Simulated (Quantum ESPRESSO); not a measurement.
# CaSe (Fm-3m): a volume series of phonon spectra, part 4 of 8

Which modes of CaSe drive its thermal expansion?

Measurements to reproduce:
- heat capacity C_P per formula unit 48.1 J/mol/K near room temperature (given in “High-Throughput Prediction of Finite-Temperature Properties using the Quasi-Harmonic Approximation”, 2016, arXiv:1603.06924)

Quantum ESPRESSO 7.5; DFT LDA, scalar-relativistic, plane waves, GBRV ultrasoft pseudopotentials.

So far. Step 3 (Relaxation): After the last step pw.x solved the final cell once more on a basis chosen for it, which moves the energy without moving the atoms. Step 4 (Ground state at this cell): On a basis chosen for the relaxed cell the pressure is -0.005 GPa, small enough for phonons.

The database entry behind the starting cell differs from later determinations by our own check (0.1 to 0.3 % short, probably kX units), so it need not match the best structure at ambient conditions.

## 5. Born charges and dielectric tensor

In a polar crystal the Born charges and ε∞ give the long-range dipole term that a finite supercell misses. They are those of this k-mesh and were not tested on a denser one; where the gap is small they converge slowly, and the LO modes with them.

Contents of ph.in:

```
phonons
 &inputph
    prefix='x',
    outdir='./tmp',
    fildyn='x.dyn',
    tr2_ph=1.0d-18,
    epsil=.true.,
 /
0.000000000 0.000000000 0.000000000
```

Contents of scf.in:

```
 &control
    calculation='scf',
    prefix='x',
    outdir='./tmp',
    pseudo_dir='./pseudo',
    tprnfor=.true.,
    tstress=.true.,
 /
 &system
    ibrav=0,
    nat=2,
    ntyp=2,
    ecutwfc=40.0,
    ecutrho=240.0,
    occupations='fixed',
    nbnd=10,
 /
 &electrons
    conv_thr=1.0d-12,
    mixing_beta=0.7,
    electron_maxstep=100,
 /
ATOMIC_SPECIES
 Ca     40.0780  Ca.upf
 Se     78.9710  Se.upf
CELL_PARAMETERS angstrom
     0.000000000    2.895646382    2.895646382
     2.895646382    0.000000000    2.895646382
     2.895646382    2.895646382    0.000000000
ATOMIC_POSITIONS crystal
 Ca     0.000000000   0.000000000   0.000000000
 Se     0.500000000   0.500000000   0.500000000
K_POINTS automatic
 8 8 8 0 0 0
```

Command:

```
> OMP_NUM_THREADS=1 mpirun -n 4 ph.x -nk 4 -in ph.in > ph.out
```

Output:

```text
[banner, memory and clock lines left out]
Program PHONON v.7.5

     ./tmp/x.save/

     IMPORTANT: XC functional enforced from input :
     Exchange-correlation= PZ
                           (   1   1   0   0   0   0   0)
     Any further DFT definition will be discarded
     Please, verify this is what you really want

     G-vector sticks info

     Reading collected, re-writing distributed wavefunctions in ./tmp/

     Number and degeneracy of irreps per q-point
       N         xq(1)         xq(2)         xq(3)   N irreps
       1   0.000000000   0.000000000   0.000000000       2
        3   3

     Calculation of q =    0.0000000   0.0000000   0.0000000

     phonons

     bravais-lattice index     =            0
     lattice parameter (alat)  =       7.7385  a.u.
     unit-cell volume          =     327.6900 (a.u.)^3
     number of atoms/cell      =            2
     number of atomic types    =            2
     kinetic-energy cut-off    =      40.0000  Ry
     charge density cut-off    =     240.0000  Ry
     convergence threshold     =      1.0E-18
     beta                      =       0.7000
     number of iterations used =            4
     Exchange-correlation= PZ
                           (   1   1   0   0   0   0   0)

     celldm(1)=    7.73855  celldm(2)=    0.00000  celldm(3)=    0.00000
     celldm(4)=    0.00000  celldm(5)=    0.00000  celldm(6)=    0.00000

     crystal axes: (cart. coord. in units of alat)
               a(1) = (  0.0000  0.7071  0.7071 )
               a(2) = (  0.7071  0.0000  0.7071 )
               a(3) = (  0.7071  0.7071  0.0000 )

     reciprocal axes: (cart. coord. in units 2 pi/alat)
               b(1) = ( -0.7071  0.7071  0.7071 )
               b(2) = (  0.7071 -0.7071  0.7071 )
               b(3) = (  0.7071  0.7071 -0.7071 )

     Atoms inside the unit cell:

     Cartesian axes

     site n.  atom      mass           positions (alat units)
        1  Ca     40.0780   tau(    1) = (    0.00000    0.00000    0.00000  )
        2  Se     78.9710   tau(    2) = (    0.70711    0.70711    0.70711  )

     Computing dynamical matrix for
                    q = (   0.0000000   0.0000000   0.0000000 )

     49 Sym.Ops. (with q -> -q+G )

     G cutoff =  364.0578  (  20539 G-vectors)     FFT grid: ( 40, 40, 40)
     G cutoff =  242.7052  (  11191 G-vectors)  smooth grid: ( 32, 32, 32)
     number of k points=    29
                       cart. coord. in units 2pi/alat
        k(    1) = (   0.0000000   0.0000000   0.0000000), wk =   0.0039062
        k(    2) = (   0.0883883   0.0883883  -0.0883883), wk =   0.0312500
        k(    3) = (   0.1767767   0.1767767  -0.1767767), wk =   0.0312500
        k(    4) = (   0.2651650   0.2651650  -0.2651650), wk =   0.0312500
        k(    5) = (  -0.3535534  -0.3535534   0.3535534), wk =   0.0156250
        k(    6) = (   0.1767767   0.0000000   0.0000000), wk =   0.0234375
        k(    7) = (   0.2651650   0.0883883  -0.0883883), wk =   0.0937500
        k(    8) = (   0.3535534   0.1767767  -0.1767767), wk =   0.0937500
        k(    9) = (  -0.2651650  -0.4419417   0.4419417), wk =   0.0937500
        k(   10) = (  -0.1767767  -0.3535534   0.3535534), wk =   0.0937500
        k(   11) = (  -0.0883883  -0.2651650   0.2651650), wk =   0.0937500
        k(   12) = (   0.0000000  -0.1767767   0.1767767), wk =   0.0468750
        k(   13) = (   0.3535534   0.0000000   0.0000000), wk =   0.0234375
        k(   14) = (   0.4419417   0.0883883  -0.0883883), wk =   0.0937500
        k(   15) = (  -0.1767767  -0.5303301   0.5303301), wk =   0.0937500
        k(   16) = (  -0.0883883  -0.4419417   0.4419417), wk =   0.0937500
[...]
k(   22) = (   0.3535534   0.1767767   0.0000000), wk =   0.0937500
        k(   23) = (  -0.2651650  -0.4419417   0.6187184), wk =   0.1875000
        k(   24) = (  -0.1767767  -0.3535534   0.5303301), wk =   0.0937500
        k(   25) = (  -0.1767767  -0.5303301   0.7071068), wk =   0.0937500
        k(   26) = (  -0.0883883  -0.4419417   0.6187184), wk =   0.1875000
        k(   27) = (   0.0000000  -0.3535534   0.5303301), wk =   0.0937500
        k(   28) = (  -0.7071068   0.1767767  -0.0000000), wk =   0.0468750
        k(   29) = (  -0.7071068   0.3535534   0.0000000), wk =   0.0234375

     PseudoPot. # 1 for Ca read from file:
     ./pseudo/Ca.upf
     Pseudo is Ultrasoft + core correction, Zval = 10.0
     Using radial grid of  845 points,  6 beta functions with:
                l(1) =   0
                l(2) =   0
                l(3) =   1
                l(4) =   1
                l(5) =   2
                l(6) =   2
     Q(r) pseudized with  8 coefficients,  rinner =    1.500   1.500   1.500
                                                       1.500   1.500

     PseudoPot. # 2 for Se read from file:
     ./pseudo/Se.upf
     Pseudo is Ultrasoft + core correction, Zval =  6.0
     Using radial grid of  877 points,  6 beta functions with:
                l(1) =   0
                l(2) =   0
                l(3) =   1
                l(4) =   1
                l(5) =   2
                l(6) =   2
     Q(r) pseudized with  8 coefficients,  rinner =    1.300   1.300   1.300
                                                       1.300   1.300

     Mode symmetry, O_h (m-3m)  point group:

     Electric field:
     Dielectric constant
     Born effective charges as d Force / d E

     Atomic displacements:
     There are    2 irreducible representations

     Representation     1      3 modes -  To be done

     Representation     2      3 modes -  To be done

     Alpha used in Ewald sum =   2.4000

     Electric Fields Calculation

      thresh= 1.000E-02 alpha_mix =  0.700 |ddv_scf|^2 =  2.580E-07

      thresh= 5.079E-05 alpha_mix =  0.700 |ddv_scf|^2 =  1.783E-08

      thresh= 1.335E-05 alpha_mix =  0.700 |ddv_scf|^2 =  1.600E-10

      thresh= 1.265E-06 alpha_mix =  0.700 |ddv_scf|^2 =  1.746E-11

      thresh= 4.179E-07 alpha_mix =  0.700 |ddv_scf|^2 =  1.958E-13

      thresh= 4.425E-08 alpha_mix =  0.700 |ddv_scf|^2 =  1.073E-15

      thresh= 3.276E-09 alpha_mix =  0.700 |ddv_scf|^2 =  3.207E-17

      thresh= 5.663E-10 alpha_mix =  0.700 |ddv_scf|^2 =  5.063E-20

     End of electric fields calculation

          Dielectric constant in cartesian axis

          (       6.080290250      -0.000000000      -0.000000000 )
          (       0.000000000       6.080290250      -0.000000000 )
          (      -0.000000000      -0.000000000       6.080290250 )

          Effective charges (d Force / dE) in cartesian axis without acoustic sum rule applied (asr)

           atom    1  Ca    Mean Z*:        2.35372
      Ex  (        2.35372       -0.00000        0.00000 )
      Ey  (       -0.00000        2.35372       -0.00000 )
      Ez  (        0.00000        0.00000        2.35372 )
           atom    2  Se    Mean Z*:       -2.36168
      Ex  (       -2.36168        0.00000        0.00000 )
      Ey  (        0.00000       -2.36168       -0.00000 )
      Ez  (        0.00000       -0.00000       -2.36168 )

          Effective charges Sum: Mean:       -0.00796
             -0.00796        0.00000        0.00000
              0.00000       -0.00796        0.00000
              0.00000       -0.00000       -0.00796

          Effective charges (d Force / dE) in cartesian axis with asr applied:
           atom    1  Ca    Mean Z*:        2.35770
      E*x (        2.35770       -0.00000        0.00000 )
      E*y (       -0.00000        2.35770        0.00000 )
      E*z (       -0.00000        0.00000        2.35770 )
           atom    2  Se    Mean Z*:       -2.35770
      E*x (       -2.35770        0.00000       -0.00000 )
      E*y (        0.00000       -2.35770       -0.00000 )
      E*z (        0.00000       -0.00000       -2.35770 )

     Representation #   1 modes #   1   2   3

     Self-consistent Calculation

      thresh= 1.000E-02 alpha_mix =  0.700 |ddv_scf|^2 =  9.757E-08

      thresh= 3.124E-05 alpha_mix =  0.700 |ddv_scf|^2 =  8.025E-09

      thresh= 8.958E-06 alpha_mix =  0.700 |ddv_scf|^2 =  5.055E-10

      thresh= 2.248E-06 alpha_mix =  0.700 |ddv_scf|^2 =  1.057E-11

      thresh= 3.251E-07 alpha_mix =  0.700 |ddv_scf|^2 =  2.404E-13

      thresh= 4.903E-08 alpha_mix =  0.700 |ddv_scf|^2 =  1.289E-15

      thresh= 3.590E-09 alpha_mix =  0.700 |ddv_scf|^2 =  5.468E-17

      thresh= 7.394E-10 alpha_mix =  0.700 |ddv_scf|^2 =  9.985E-20

     End of self-consistent calculation

     Convergence has been achieved

     Representation #   2 modes #   4   5   6

     Self-consistent Calculation

      thresh= 1.000E-02 alpha_mix =  0.700 |ddv_scf|^2 =  1.208E-06

      thresh= 1.099E-04 alpha_mix =  0.700 |ddv_scf|^2 =  1.852E-07

      thresh= 4.304E-05 alpha_mix =  0.700 |ddv_scf|^2 =  6.033E-10

      thresh= 2.456E-06 alpha_mix =  0.700 |ddv_scf|^2 =  2.404E-11

      thresh= 4.903E-07 alpha_mix =  0.700 |ddv_scf|^2 =  2.263E-13

      thresh= 4.757E-08 alpha_mix =  0.700 |ddv_scf|^2 =  4.437E-16

      thresh= 2.106E-09 alpha_mix =  0.700 |ddv_scf|^2 =  2.040E-17

      thresh= 4.517E-10 alpha_mix =  0.700 |ddv_scf|^2 =  2.399E-20

     End of self-consistent calculation

     Convergence has been achieved

     Number of q in the star =    1
     List of q in the star:
          1   0.000000000   0.000000000   0.000000000

          Dielectric constant in cartesian axis

          (       6.080290250      -0.000000000      -0.000000000 )
          (       0.000000000       6.080290250      -0.000000000 )
          (      -0.000000000      -0.000000000       6.080290250 )

          Effective charges (d Force / dE) in cartesian axis without acoustic sum rule applied (asr)

           atom    1  Ca    Mean Z*:        2.35372
      Ex  (        2.35372       -0.00000        0.00000 )
      Ey  (       -0.00000        2.35372       -0.00000 )
      Ez  (        0.00000        0.00000        2.35372 )
           atom    2  Se    Mean Z*:       -2.36168
      Ex  (       -2.36168        0.00000        0.00000 )
      Ey  (        0.00000       -2.36168       -0.00000 )
      Ez  (        0.00000       -0.00000       -2.36168 )

          Effective charges Sum: Mean:       -0.00796
             -0.00796        0.00000        0.00000
              0.00000       -0.00796        0.00000
              0.00000       -0.00000       -0.00796

          Effective charges (d Force / dE) in cartesian axis with asr applied:
           atom    1  Ca    Mean Z*:        2.35770
      E*x (        2.35770       -0.00000        0.00000 )
      E*y (       -0.00000        2.35770        0.00000 )
      E*z (       -0.00000        0.00000        2.35770 )
           atom    2  Se    Mean Z*:       -2.35770
      E*x (       -2.35770        0.00000       -0.00000 )
      E*y (        0.00000       -2.35770       -0.00000 )
      E*z (        0.00000       -0.00000       -2.35770 )

     Diagonalizing the dynamical matrix

     q = (    0.000000000   0.000000000   0.000000000 )

 **************************************************************************
     freq (    1) =      -0.248562 [THz] =      -8.291134 [cm-1]
     freq (    2) =      -0.248562 [THz] =      -8.291134 [cm-1]
     freq (    3) =      -0.248562 [THz] =      -8.291134 [cm-1]
     freq (    4) =       5.745479 [THz] =     191.648564 [cm-1]
     freq (    5) =       5.745479 [THz] =     191.648564 [cm-1]
     freq (    6) =       5.745479 [THz] =     191.648564 [cm-1]
 **************************************************************************

     Mode symmetry, O_h (m-3m)  point group:

     freq (   1-   3) =         -8.3  [cm-1]   --> T_1u G_15  G_4- I
     freq (   4-   6) =        191.6  [cm-1]   --> T_1u G_15  G_4- I
```

The job ended after 57 s (4 MPI ranks of Arm Neoverse V1, shared host; 3.8 min of CPU time).

Numbers from this step:

```
Γ frequencies : -8.29, -8.29, -8.29, 191.7, 191.7, 191.7 cm⁻¹ (negative: imaginary)
Γ symmetry    : T_1u G_15 G_4- I, T_1u G_15 G_4- I, T_1u G_15 G_4- I, T_1u G_15 G_4- I, T_1u G_15 G_4- I, T_1u G_15 G_4- I
```

ε∞:

```
6.08 0.00 0.00
0.00 6.08 0.00
0.00 0.00 6.08
```

Born charge (rows field, columns displacement), before the sum rule (e), principal values of the symmetric part by kind of site:

| atom | atoms with these values | low | middle | high | mean |
| --- | --- | --- | --- | --- | --- |
| Ca1 | 1 | 2.35 | 2.35 | 2.35 | 2.35 |
| Se2 | 1 | -2.36 | -2.36 | -2.36 | -2.36 |

In full for Ca1:

```
2.35 0.00 0.00
0.00 2.35 0.00
0.00 0.00 2.35
```

The Born charges sum to zero within 0.0080 e; the rest is removed before use. Acoustic frequencies in this log differ from zero by the error of the sum rule, which ph.x does not impose.

[end of part 4 of 8]

[Logs are printed without paths, hosts, clocks, repeated set-up lines and the standing remarks that a program may print on its own settings, such as how far it seeks lower states.]

[Hosts, paths, dates, database ids (printed as entryN), source tags and the programs' standing remarks are cut or masked in the printed files.]

[A step with changed settings may run another functional than the one named; its input shows which.]

[Of the runs on displaced cells, only some may be shown.]
